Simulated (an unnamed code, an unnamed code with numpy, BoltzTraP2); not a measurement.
# Carriers in CaMoO4 (powellite)

Wanted: the gap, valleys, effective masses and constant-relaxation-time transport of CaMoO4 (powellite).

Calculated with the unnamed code; DFT PBEsol, scalar-relativistic, plane waves, PAW.

The experiments to compare with:

“The high-pressure behavior of CaMoO4” (2017, arxiv:1709.09825) reports for CaMoO4, tetragonal scheelite, by optical absorption (thin platelet cleaved from flux-grown single crystal): band gap (direct optical gap from absorption edge) 4.5 ± 0.05 eV [optical absorption-edge gap of a thin platelet; excitonic effects not separated].

This is a report of a sequence of runs, with most program output left out.

## Step 1: The structure

The structure is tetragonal, space group I4_1/a (No. 88). The conventional cell has a = 5.224 Å, b = 5.224 Å, c = 11.428 Å, α = 90.00°, β = 90.00°, γ = 90.00°. Nearest to Ca lie 8 O at 2.44 to 2.47 Å. Nearest to Mo lie 4 O at 1.77 Å. Nearest to O lie 1 Mo at 1.77 Å and 2 Ca at 2.44 to 2.47 Å. Farther neighbours and most contacts between anions are not listed.

## Step 2: A first look on a coarse mesh

A coarse mesh with broad smearing shows cheaply whether there is a gap and how far the cell is from rest. The later settings follow from it.

The input, input.yaml:

```yaml
crystal:
  lattice:
    - [-2.6118, 2.6118, 5.71425]
    - [2.6118, -2.6118, 5.71425]
    - [2.6118, 2.6118, -5.71425]
  atoms:
    - { symbol: Ca, position: [0.75, 0.25, 0.5] }
    - { symbol: Ca, position: [0.0, 0.0, 0.0] }
    - { symbol: Mo, position: [0.25, 0.75, 0.5] }
    - { symbol: Mo, position: [0.5, 0.5, 0.0] }
    - { symbol: O, position: [0.57776, 0.98246, 0.89142] }
    - { symbol: O, position: [0.73246, 0.34104, 0.9047] }
    - { symbol: O, position: [0.09104, 0.68634, 0.10858] }
    - { symbol: O, position: [0.43634, 0.82776, 0.0953] }
    - { symbol: O, position: [0.17224, 0.26754, 0.60858] }
    - { symbol: O, position: [0.01754, 0.90896, 0.5953] }
    - { symbol: O, position: [0.65896, 0.56366, 0.39142] }
    - { symbol: O, position: [0.31366, 0.42224, 0.4047] }
kpoints:
  mp_grid: { grid: [6, 6, 6] }
hamiltonian:
  xc: pbesol
scf:
  occupations: { method: gaussian, width: 0.05 }
output:
  forces: true
  stress: true
  eigenvalues: true
```

The run is started by

```console
dft run input.yaml --threads 4 --pin off --max-ram 10240MiB --backend cpu --events-out ev --progress --plain --runs-dir out
```

Wall time 9.5 s (4 threads of Intel Xeon at 2.50GHz (Skylake/Cascade Lake), shared host); peak memory 0.72 GiB; 33 s of CPU time.

This step gave:

```
free energy                         : -17879.7616 eV
pressure                            : -0.2733 GPa
energy per atom                     : -1489.9801 eV
volume per atom                     : 12.99 Å³/atom
VBM k                               : 0, 0, 0
CBM k                               : 0, 0, 0
gap on the ground-state mesh        : 3.447 eV
direct gap on the ground-state mesh : 3.447 eV
```

Force by atom:

```csv
atom,x (eV/Å),y (eV/Å),z (eV/Å),size
Ca1,0.000,0.000,0.000,0.000
Ca2,0.000,0.000,0.000,0.000
Mo3,0.000,0.000,0.000,0.000
Mo4,0.000,0.000,0.000,0.000
O5,0.113,0.169,0.141,0.247
O6,-0.169,0.113,0.141,0.247
O7,-0.113,-0.169,0.141,0.247
O8,0.169,-0.113,0.141,0.247
O9,-0.113,-0.169,-0.141,0.247
O10,0.169,-0.113,-0.141,0.247
O11,0.113,0.169,-0.141,0.247
O12,-0.169,0.113,-0.141,0.247
```

The cell starts near rest (-0.3 GPa), and the mesh shows a gap of 3.45 eV.

## Step 3: Run at the given cell

The cell keeps its given size, so that the results do not carry the functional's error in volume. The ions relax in it.

Changes to input.yaml since step 2:

```diff
@@ -23,3 +23,3 @@
 scf:
-  occupations: { method: gaussian, width: 0.05 }
+  occupations: { method: gaussian, width: 0.02 }
 output:
@@ -28 +28,6 @@
   eigenvalues: true
+  populations: true
+relax:
+  adjacent_minimum: "off"
+  f_tol: 0.001
+  max_steps: 60
```

The job ended after 40 s (4 threads; peak memory 0.75 GiB).

The steps of the relaxation:

```csv
step,energy less that of the first step (eV),largest force component (eV/Å)
1,0.0000,0.1690
2,-0.0058,0.0262
3,-0.0060,0.0019
4,-0.0060,0.0009
```

The run keeps the 8 symmetry operations that it works with, so distortions that break them were not tested.

The atoms that moved most (Å):

```
atom      dx      dy      dz  length
 O10  -0.001  -0.009  -0.004   0.010
 O11   0.009  -0.001  -0.004   0.010
 O12   0.001   0.009  -0.004   0.010
  O9  -0.009   0.001  -0.004   0.010
  O6   0.001   0.009   0.004   0.010
  O5   0.009  -0.001   0.004   0.010
  O7  -0.009   0.001   0.004   0.010
  O8  -0.001  -0.009   0.004   0.010
```

This step gave:

- free energy: -17879.7675 eV
- pressure: -1.370 GPa
- energy per atom: -1489.9806 eV
- gap on the ground-state mesh: 3.390 eV
- direct gap on the ground-state mesh: 3.390 eV

The relaxation ends 0.5 meV an atom lower, with a largest force component of 8.6e-4 eV/Å.

## Step 4: Band mesh and path

Transport needs the bands over the whole zone. They are solved at fixed density on 10×10×10 points, with empty bands.

The input, input.yaml:

```yaml
crystal:
  lattice:
    - [-2.6118, 2.6118, 5.71425]
    - [2.6118, -2.6118, 5.71425]
    - [2.6118, 2.6118, -5.71425]
  atoms:
    - { symbol: Ca, position: [0.75, 0.25, 0.5] }
    - { symbol: Ca, position: [0.0, 0.0, 0.0] }
    - { symbol: Mo, position: [0.25, 0.75, 0.5] }
    - { symbol: Mo, position: [0.5, 0.5, 0.0] }
    - { symbol: O, position: [0.5779958068, 0.9845678632, 0.8930407265] }
    - { symbol: O, position: [0.7345678632, 0.3415271367, 0.9065720564] }
    - { symbol: O, position: [0.0915271367, 0.6849550803, 0.1069592735] }
    - { symbol: O, position: [0.4349550803, 0.8279958068, 0.0934279436] }
    - { symbol: O, position: [0.1720041932, 0.2654321368, 0.6069592735] }
    - { symbol: O, position: [0.0154321368, 0.9084728633, 0.5934279436] }
    - { symbol: O, position: [0.6584728633, 0.5650449197, 0.3930407265] }
    - { symbol: O, position: [0.3150449197, 0.4220041932, 0.4065720564] }
kpoints:
  mp_grid: { grid: [6, 6, 6] }
  band_path:
    path:
      - [[0.0, 0.0, 0.0], [0.0, 0.0, 0.5], [0.25, 0.25, 0.25], [0.0, 0.5, 0.0], [0.0, 0.0, 0.0], [0.5, 0.5, -0.5], [0.30222776, 0.69777224, -0.30222776]]
      - [[-0.30222776, 0.30222776, 0.30222776], [0.0, 0.0, 0.0]]
      - [[0.0, 0.0, 0.5], [-0.10445551, 0.10445551, 0.5]]
      - [[0.5, 0.5, -0.10445551], [0.5, 0.5, -0.5]]
    npoints: 8
hamiltonian:
  xc: pbesol
scf:
  occupations: { method: gaussian, width: 0.01 }
  n_extra_bands: 18
output:
  eigenvalues: true
  boltztrap: { nscf_kmesh: [10, 10, 10] }
checkpoint:
  read: start.run
  write: ck
  compress: false
  write_wavefunctions: false
  write_every: 100000
```

Wall time 42 s (4 threads); peak memory 0.99 GiB; 2.7 min of CPU time.

This step gave:

| Item | Value |
| --- | --- |
| free energy | -17879.7676 eV |

Electronic bands along the path, in eV, zero at the Fermi level of the run; v1 is the highest filled band, c1 the lowest empty one:

| point | v4 | v3 | v2 | v1 | c1 | c2 | c3 | c4 |
| --- | --- | --- | --- | --- | --- | --- | --- | --- |
| Γ | -2.38 | -2.02 | -1.70 | -1.70 | 1.70 | 2.11 | 2.43 | 2.48 |
| halfway | -2.22 | -2.16 | -2.14 | -1.87 | 1.89 | 2.28 | 2.29 | 2.59 |
| X | -2.27 | -2.27 | -2.15 | -2.15 | 1.99 | 1.99 | 2.52 | 2.52 |
| halfway | -2.27 | -2.27 | -2.17 | -2.17 | 1.99 | 1.99 | 2.52 | 2.52 |
| P | -2.26 | -2.26 | -2.19 | -2.19 | 1.99 | 1.99 | 2.52 | 2.52 |
| halfway | -2.35 | -2.28 | -2.08 | -1.99 | 1.99 | 2.16 | 2.37 | 2.52 |
| N | -2.32 | -2.25 | -2.03 | -1.96 | 2.06 | 2.23 | 2.29 | 2.49 |
| halfway | -2.42 | -2.05 | -1.88 | -1.85 | 1.86 | 2.19 | 2.35 | 2.50 |
| Γ | -2.38 | -2.02 | -1.70 | -1.70 | 1.70 | 2.11 | 2.43 | 2.48 |
| halfway | -2.37 | -1.92 | -1.73 | -1.73 | 1.75 | 2.05 | 2.30 | 2.32 |
| M | -2.14 | -2.14 | -1.76 | -1.76 | 1.91 | 1.91 | 2.18 | 2.18 |
| halfway | -2.17 | -2.11 | -1.88 | -1.77 | 1.99 | 2.01 | 2.20 | 2.23 |
| S | -2.29 | -2.16 | -2.01 | -1.84 | 2.09 | 2.14 | 2.29 | 2.37 |
| jump to S0 | -2.29 | -2.16 | -2.01 | -1.84 | 2.09 | 2.14 | 2.29 | 2.37 |
| halfway | -2.23 | -2.15 | -1.94 | -1.91 | 1.90 | 2.23 | 2.35 | 2.54 |
| Γ | -2.38 | -2.02 | -1.70 | -1.70 | 1.70 | 2.11 | 2.43 | 2.48 |
| jump to X | -2.27 | -2.27 | -2.15 | -2.15 | 1.99 | 1.99 | 2.52 | 2.52 |
| halfway | -2.32 | -2.25 | -2.15 | -2.11 | 1.97 | 2.04 | 2.49 | 2.51 |
| R | -2.33 | -2.23 | -2.11 | -2.04 | 1.96 | 2.10 | 2.45 | 2.48 |
| jump to G | -2.33 | -2.23 | -2.11 | -2.04 | 1.96 | 2.10 | 2.45 | 2.48 |
| halfway | -2.13 | -2.08 | -1.90 | -1.87 | 1.98 | 2.11 | 2.23 | 2.28 |
| M | -2.14 | -2.14 | -1.76 | -1.76 | 1.91 | 1.91 | 2.18 | 2.18 |

The path shows a direct gap of 3.39 eV (valence top at Γ, conduction bottom at Γ).

## Step 5: Curvature at the band edges

Central differences along 13 directions give the curvature at each extremum. Two step lengths are used, which the caption names.

input.yaml, the sections that differ from step 4:

```yaml
kpoints:
  mp_grid: { grid: [6, 6, 6] }
output:
  eigenvalues: true
  eigenstates:
    kpoints:
      - [0.0, 0.0, 0.0]
      - [-0.003325447, 0.003325447, 0.003325447]
      - [0.003325447, -0.003325447, 0.003325447]
      - [0.007275609, 0.007275609, -0.007275609]
      - [0.0, 0.0, 0.004702892]
      - [-0.004702892, 0.004702892, 0.0]
      - [0.002793186, 0.007496079, -0.002793186]
      - [-0.007496079, -0.002793186, 0.007496079]
      [... 98 more points cut here ...]
# crystal, hamiltonian, scf, checkpoint: as in step 4
```

Wall time 27 s (4 threads); peak memory 0.87 GiB; 1.7 min of CPU time.

This step gave:

- gap: 3.390 eV
- least direct gap at the extrema: 3.390 eV

Principal masses from central differences at 0.008 and 0.03 1/Å; none where several bands meet, where no mass tensor could be fitted or where the gap at the point is too small for a parabola. Band extrema:

```
      band  point  k1  k2  k3  valleys in the zone  degeneracy  E - E_VBM (eV)  direct gap there (eV)  m1 (m_e)  m2 (m_e)  m3 (m_e)  DOS mass of one valley (m_e)  conductivity mass (m_e)  non-parabolicity (1/eV)
conduction      Γ   0   0   0                    1           1            3.39                   3.39      2.04      2.04      5.48                          2.84                     2.59                        -
   valence      Γ   0   0   0                    1           2               0                   3.39         -         -         -                             -                        -                        -
```

Cartesian directions of the cell. Directional masses, by row:

```
      band  point  branch from the edge  offset from the edge (eV)  m along 100 (m_e)  m along 010 (m_e)  m along 001 (m_e)  m along 110 (m_e)  m along 101 (m_e)  m along 011 (m_e)  m along 111 (m_e)
conduction      Γ                     1                          0               2.04               2.04               5.43               2.04               2.99               2.99               2.59
   valence      Γ                     1                          0               1.74               1.74               6.65               2.98               2.76               2.76               3.61
   valence      Γ                     2                          0               1.43               1.43               6.65               1.07               2.36               2.36               1.48
```

Band alignment, in eV, zero at the valence-band maximum:

|  | energy (eV) |
| --- | --- |
| conduction Γ | 3.39 |
| valence Γ | 0.00 |
| valence Γ | 0.00 |

The refined gap is 3.390 eV, within a few meV of the value on the ground-state mesh.

## Step 6: Boltzmann transport at constant relaxation time

Boltzmann transport with one relaxation time: doping only moves the chemical potential, and τ drops out of the Seebeck and Hall coefficients.

This step: DFT PBEsol, scalar-relativistic, plane waves, PAW (unnamed code with numpy post-processing).

This step gave:

```yaml
hole_density_of_states_mass_at_300_k: 5.66 m_e, all valleys
electron_density_of_states_mass_at_300_k: 2.93 m_e, all valleys; rough where light
gap_used: 3.390 eV
```

Rigid bands, constant relaxation time; rows that the mesh does not resolve are left out; y agrees with x. Transport, by row, the first 40 of 48 rows:

```csv
T (K),"doping (cm^-3, + holes)",mu - E_VBM (eV),S x (uV/K),S z (uV/K),sigma/tau x (1/(Ω m s)),sigma/tau z (1/(Ω m s)),kappa_e/tau x (W/(m K s)),kappa_e/tau z (W/(m K s)),S² sigma/tau x (W/(m K² s)),S² sigma/tau z (W/(m K² s)),"R_H, B along z (cm³/C)",Lorenz number (1e-8 V²/K²),conductivity mass (m_e),minority/majority carriers,mean S with tau ~ 1/DOS (uV/K)
300,-1.00e21,3.501,-78.5,-90.8,9.69e18,5.25e18,6.08e13,3.20e13,5.98e10,4.33e10,-0.00592,2.08,3.43,5.20e-60,-34.7
300,-3.00e20,3.432,-150.7,-164.8,3.38e18,1.63e18,1.90e13,9.78e12,7.67e10,4.42e10,-0.0206,1.9,3.03,2.50e-58,-107
300,-1.00e20,3.391,-234,-247.9,1.18e18,5.43e17,6.26e12,3.17e12,6.43e10,3.34e10,-0.0622,1.81,2.92,3.60e-57,-187.5
300,-3.00e19,3.355,-333.4,-347.3,3.58e17,1.63e17,1.86e12,9.35e11,3.98e10,1.96e10,-0.208,1.77,2.89,4.80e-56,-285.2
300,-1.00e19,3.325,-426.7,-440.6,1.20e17,5.42e16,6.19e11,3.10e11,2.18e10,1.05e10,-0.623,1.76,2.88,4.60e-55,-378.1
300,-3.00e18,3.294,-530,-543.9,3.60e16,1.63e16,1.85e11,9.29e10,1.01e10,4.81e9,-2.08,1.75,2.87,5.20e-54,-481.2
300,-1.00e18,3.265,-624.6,-638.5,1.20e16,5.42e15,6.18e10,3.09e10,4.69e9,2.21e9,-6.23,1.75,2.87,4.70e-53,-575.6
300,-1.00e17,3.206,-822.9,-836.8,1.20e15,5.42e14,6.18e9,3.09e9,8.14e8,3.80e8,-62.3,1.75,2.87,4.70e-51,-774
300,1.00e17,0.21,926.7,889.2,1.30e15,1.79e14,7.05e9,9.73e8,1.12e9,1.41e8,55.8,1.81,3.04,4.70e-51,847.2
300,1.00e18,0.1505,728.3,690.8,1.30e16,1.79e15,7.04e10,9.73e9,6.90e9,8.52e8,5.58,1.81,3.04,4.70e-53,648.8
300,3.00e18,0.122,633.7,596.2,3.90e16,5.35e15,2.11e11,2.92e10,1.57e10,1.90e9,1.86,1.81,3.04,5.20e-54,554.3
300,1.00e19,0.0908,530.2,492.8,1.30e17,1.78e16,7.04e11,9.72e10,3.65e10,4.32e9,0.557,1.81,3.04,4.70e-55,451
300,3.00e19,0.0619,436.3,399.1,3.89e17,5.28e16,2.11e12,2.91e11,7.40e10,8.42e9,0.186,1.81,3.05,5.10e-56,357.5
300,1.00e20,0.0294,335,298.8,1.28e18,1.70e17,6.95e12,9.68e11,1.44e11,1.52e10,0.0554,1.81,3.08,4.40e-57,257.8
300,3.00e20,-0.0029,246.5,213.6,3.77e18,4.70e17,2.04e13,2.87e12,2.29e11,2.15e10,0.0182,1.82,3.17,4.20e-58,174.2
300,1.00e21,-0.0458,158.2,141.2,1.18e19,1.26e18,6.35e13,9.08e12,2.95e11,2.52e10,0.00527,1.83,3.41,2.40e-59,103.7
600,-1.00e21,3.466,-146,-150.2,7.60e18,4.10e18,7.44e13,3.61e13,1.62e11,9.26e10,-0.00608,1.6,4.38,9.30e-30,-80.3
600,-3.00e20,3.383,-234.5,-243.4,2.62e18,1.36e18,2.44e13,1.19e13,1.44e11,8.03e10,-0.0211,1.54,3.85,1.50e-28,-173.4
600,-1.00e20,3.32,-324.3,-334.5,9.09e17,4.63e17,8.32e12,4.05e12,9.55e10,5.18e10,-0.0639,1.51,3.71,1.60e-27,-264.1
600,-3.00e19,3.255,-426.2,-436.9,2.77e17,1.40e17,2.51e12,1.22e12,5.03e10,2.67e10,-0.213,1.5,3.66,1.80e-26,-366.4
600,-1.00e19,3.197,-520.4,-531.2,9.26e16,4.68e16,8.39e11,4.09e11,2.51e10,1.32e10,-0.641,1.5,3.64,1.70e-25,-460.6
600,-3.00e18,3.135,-624,-634.8,2.78e16,1.40e16,2.52e11,1.23e11,1.08e10,5.66e9,-2.14,1.5,3.64,1.90e-24,-564.2
600,-1.00e18,3.078,-718.6,-729.4,9.28e15,4.68e15,8.40e10,4.09e10,4.79e9,2.49e9,-6.41,1.5,3.64,1.70e-23,-658.9
600,-1.00e17,2.959,-917,-927.8,9.28e14,4.68e14,8.40e9,4.09e9,7.80e8,4.03e8,-64.1,1.5,3.64,1.70e-21,-857.3
600,1.00e17,0.4859,1010,1032,1.03e15,1.28e14,7.78e9,1.82e9,1.05e9,1.37e8,52.7,1.32,3.85,1.70e-21,956.6
600,1.00e18,0.3669,812.1,833.2,1.03e16,1.28e15,7.78e10,1.82e10,6.81e9,8.91e8,5.27,1.32,3.85,1.70e-23,758.2
600,3.00e18,0.31,717.4,738.5,3.10e16,3.85e15,2.33e11,5.46e10,1.59e10,2.10e9,1.76,1.32,3.85,1.90e-24,663.5
600,1.00e19,0.2477,613.7,634.9,1.03e17,1.28e16,7.78e11,1.82e11,3.89e10,5.17e9,0.527,1.32,3.86,1.70e-25,559.9
600,3.00e19,0.1907,519.1,540.7,3.09e17,3.84e16,2.33e12,5.45e11,8.33e10,1.12e10,0.175,1.32,3.86,1.90e-26,465.5
600,1.00e20,0.1276,415.7,438.4,1.03e18,1.27e17,7.74e12,1.81e12,1.77e11,2.44e10,0.0525,1.32,3.88,1.70e-27,362.9
600,3.00e20,0.0684,322.1,347.7,3.04e18,3.76e17,2.30e13,5.38e12,3.16e11,4.54e10,0.0174,1.33,3.92,1.80e-28,271.4
600,1.00e21,-0.0019,221.3,256.2,9.76e18,1.20e18,7.45e13,1.74e13,4.78e11,7.89e10,0.00508,1.34,4.08,1.30e-29,177.1
900,-1.00e21,3.412,-193.3,-195.7,5.74e18,3.07e18,6.71e13,3.68e13,2.15e11,1.18e11,-0.00666,1.3,5.8,1.90e-19,-125.3
900,-3.00e20,3.306,-289.2,-293.6,1.91e18,1.01e18,2.17e13,1.16e13,1.60e11,8.70e10,-0.0229,1.27,5.25,2.50e-18,-223.6
900,-1.00e20,3.217,-381.4,-386.5,6.58e17,3.45e17,7.42e12,3.92e12,9.57e10,5.16e10,-0.0692,1.25,5.09,2.40e-17,-316.6
900,-3.00e19,3.122,-484.3,-489.6,2.00e17,1.04e17,2.24e12,1.18e12,4.68e10,2.51e10,-0.231,1.25,5.04,2.70e-16,-419.7
900,-1.00e19,3.037,-578.7,-584,6.67e16,3.49e16,7.49e11,3.95e11,2.23e10,1.19e10,-0.694,1.25,5.02,2.40e-15,-514.2
900,-3.00e18,2.943,-682.3,-687.7,2.00e16,1.05e16,2.25e11,1.19e11,9.33e9,4.96e9,-2.31,1.25,5.02,2.70e-14,-617.8
900,-1.00e18,2.858,-777,-782.4,6.68e15,3.50e15,7.50e10,3.95e10,4.03e9,2.14e9,-6.94,1.25,5.01,2.40e-13,-712.5
900,-1.00e17,2.679,-975.4,-980.8,6.68e14,3.50e14,7.50e9,3.95e9,6.36e8,3.36e8,-69.4,1.25,5.01,2.40e-11,-910.9
```

Mean of the diagonal. Seebeck coefficient against p-type doping:

| p-type doping (cm^-3) | 300 K (μV/K) | 600 K (μV/K) | 900 K (μV/K) |
| --- | --- | --- | --- |
| 1.0e17 | 914 | 1018 | 1068 |
| 1.0e18 | 716 | 819 | 870 |
| 3.0e18 | 621 | 724 | 775 |
| 1.0e19 | 518 | 621 | 671 |
| 3.0e19 | 424 | 526 | 576 |
| 1.0e20 | 323 | 423 | 473 |
| 3.0e20 | 236 | 331 | 379 |
| 1.0e21 | 153 | 233 | 277 |

The density of states has structure finer than the step of the table below, so its rows give means over 0.2 eV, whole bins alone (the curve runs from -1.5 to 4.86 eV). Peaks (eV: height): -1.46: 13.8, -0.58: 18.8, -0.46: 12.9, -0.34: 18.5, 3.66: 15.0, 3.90: 16.4, 4.22: 13.5.

The density of states by energy, zero at the valence-band maximum; means over each step:

| energy (eV) | density of states (states/eV/cell) |
| --- | --- |
| -1.4 | 11.5 |
| -1.2 | 9.60 |
| -1.0 | 11.4 |
| -0.8 | 8.49 |
| -0.6 | 13.6 |
| -0.4 | 13.8 |
| -0.2 | 11.1 |
| 0.0 | 2.06 |
| 0.2 | 0 |
| 0.4 | 0 |
| 0.6 | 0 |
| 0.8 | 0 |
| 1.0 | 0 |
| 1.2 | 0 |
| 1.4 | 0 |
| 1.6 | 0 |
| 1.8 | 0 |
| 2.0 | 0 |
| 2.2 | 0 |
| 2.4 | 0 |
| 2.6 | 0 |
| 2.8 | 0 |
| 3.0 | 0 |
| 3.2 | 0 |
| 3.4 | 0.688 |
| 3.6 | 6.97 |
| 3.8 | 10.3 |
| 4.0 | 12.9 |
| 4.2 | 9.09 |
| 4.4 | 0.0500 |
| 4.6 | 0 |

Settings: bands on 10×10×10 points, 823 star functions (5 a point), sums on 55×55×72; no shift of the gap.

The thermal density-of-states mass of electrons, 2.9 mₑ, agrees with 2.8 mₑ from the curvature and the valley count.

(Continued in part 2 of 2.)

[Launcher and loader lines and one remark on files are left out of these logs.]

[Logs are printed without paths, hosts, clocks, repeated set-up lines and the standing remarks that a program may print on its own settings, such as how far it seeks lower states.]

[Hosts, paths, dates, database ids (printed as entryN), source tags and the programs' standing remarks are cut or masked in the printed files.]
